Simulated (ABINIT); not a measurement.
# MgO (Periclase): shift of the fundamental gap against temperature, fitted and tested on a withheld row

The database entry behind the starting cell differs from later determinations by our own check (about 0.1 % long), so it need not match the best structure at ambient conditions.

System: MgO (Periclase), 1 Mg and 1 O in the cell, space group Fm-3m. Cell as run: a = 2.982, b = 2.982, c = 2.982 Å, angles 60.0, 60.0, 60.0°, 2 atoms. From the study “MgO (Periclase): electron–phonon self-energy of the band edges in ABINIT”.

Method: DFT LDA, scalar-relativistic, plane waves, PseudoDojo norm-conserving pseudopotentials (ABINIT 10.8.3). Settings shared by all rows: cutoff 42 Ha, 24×24×24 k-mesh, fixed occupations, 4×4×4 q-mesh, fine mesh 24×24×24, 18 bands, sternheimer 1, zcut 0.01 eV, froehlich correction on. The Fröhlich pole makes the plain sum converge as a + b/N at large N. The last two meshes, N = 16 and 24, extrapolate to a = -493 meV, against -524 meV with the analytic term on the densest mesh; coarser meshes do not yet follow the law. Without the analytic Fröhlich term at the zone centre the densest mesh gives -401 meV against -524 meV with it. The difference is the size of the analytic term on this mesh.

Non-adiabatic Allen-Heine-Cardona theory, fixed cell.

Computed values, one withheld:

```csv
temperature (K),shift of the fundamental gap (meV)
0,-524
100,-527
200,-545
300,-589
400,?
500,-724
600,-803
700,-888
800,-975
```

Choose a law, fit it, and give the withheld shift of the fundamental gap (temperature = 400 K).

**Law.** In a one-oscillator model the gap shift follows the Bose–Einstein number n = 1/(exp(Θ/T) − 1). A scan over Θ on the fitted rows gives the least misfit at Θ = 760 K, and the rest is a straight line in n. In symbols, ΔE = c0 + c1 n, with shift of the fundamental gap in meV.

**Fit.** Least squares on 8 rows: the means are 0.240288 for n and -696.875 for the value; the sums about the means are Sxx = 0.435918 and Sxy = -309.193. So c1 = Sxy/Sxx = -709.29 and c0 = -696.875 − c1 × 0.240288 = -526.44.

```csv
temperature (K),n,computed,fit,computed − fit
0,0,-524,-526.4,2.4
100,5.007e-4,-527,-526.8,-0.2
200,0.022883,-545,-542.7,-2.3
300,0.086241,-589,-587.6,-1.4
500,0.27994,-724,-725.0,1.0
600,0.39231,-803,-804.7,1.7
700,0.5098,-888,-888.0,0.0
800,0.63063,-975,-973.7,-1.3
```

An adiabatic single oscillator would have c0 = c1/2 = -355 meV; the fit has c0 = -526 meV. The two need not agree: several modes take part, and in a polar crystal a non-adiabatic part adds to the shift at all temperatures.

**Prediction.** At temperature = 400 K, n = 0.17587, so the law predicts -651.2 meV. The computed value is -651 meV, within one unit of its last digit of the prediction. The row lies between fitted rows, so this is an interpolation. The miss is of the size of the rounding of the printed values.

Measured cost of this study's runs, whether or not they are used above (ABINIT, LDA, MgO, 2 atoms, cutoff 42 Ha, q-mesh 4×4×4), all on 4 MPI ranks of Arm Neoverse V2, shared host:

| run | k-mesh | dense mesh | wall time |
| --- | --- | --- | --- |
| phonons and first-order potentials by linear response | 8×8×8 | – | 19 min |
| electron-phonon self-energy | 24×24×24 | 24×24×24 | 21 s |

Each time is that of one step. Some steps read the files of earlier runs, which need not all be listed here.

[Launcher and loader lines and one remark on files are left out of these logs.]

[Logs are printed without paths, hosts, clocks, repeated set-up lines and the standing remarks that a program may print on its own settings, such as how far it seeks lower states.]

[Hosts, paths, dates, database ids (printed as entryN), source tags and the programs' standing remarks are cut or masked in the printed files.]
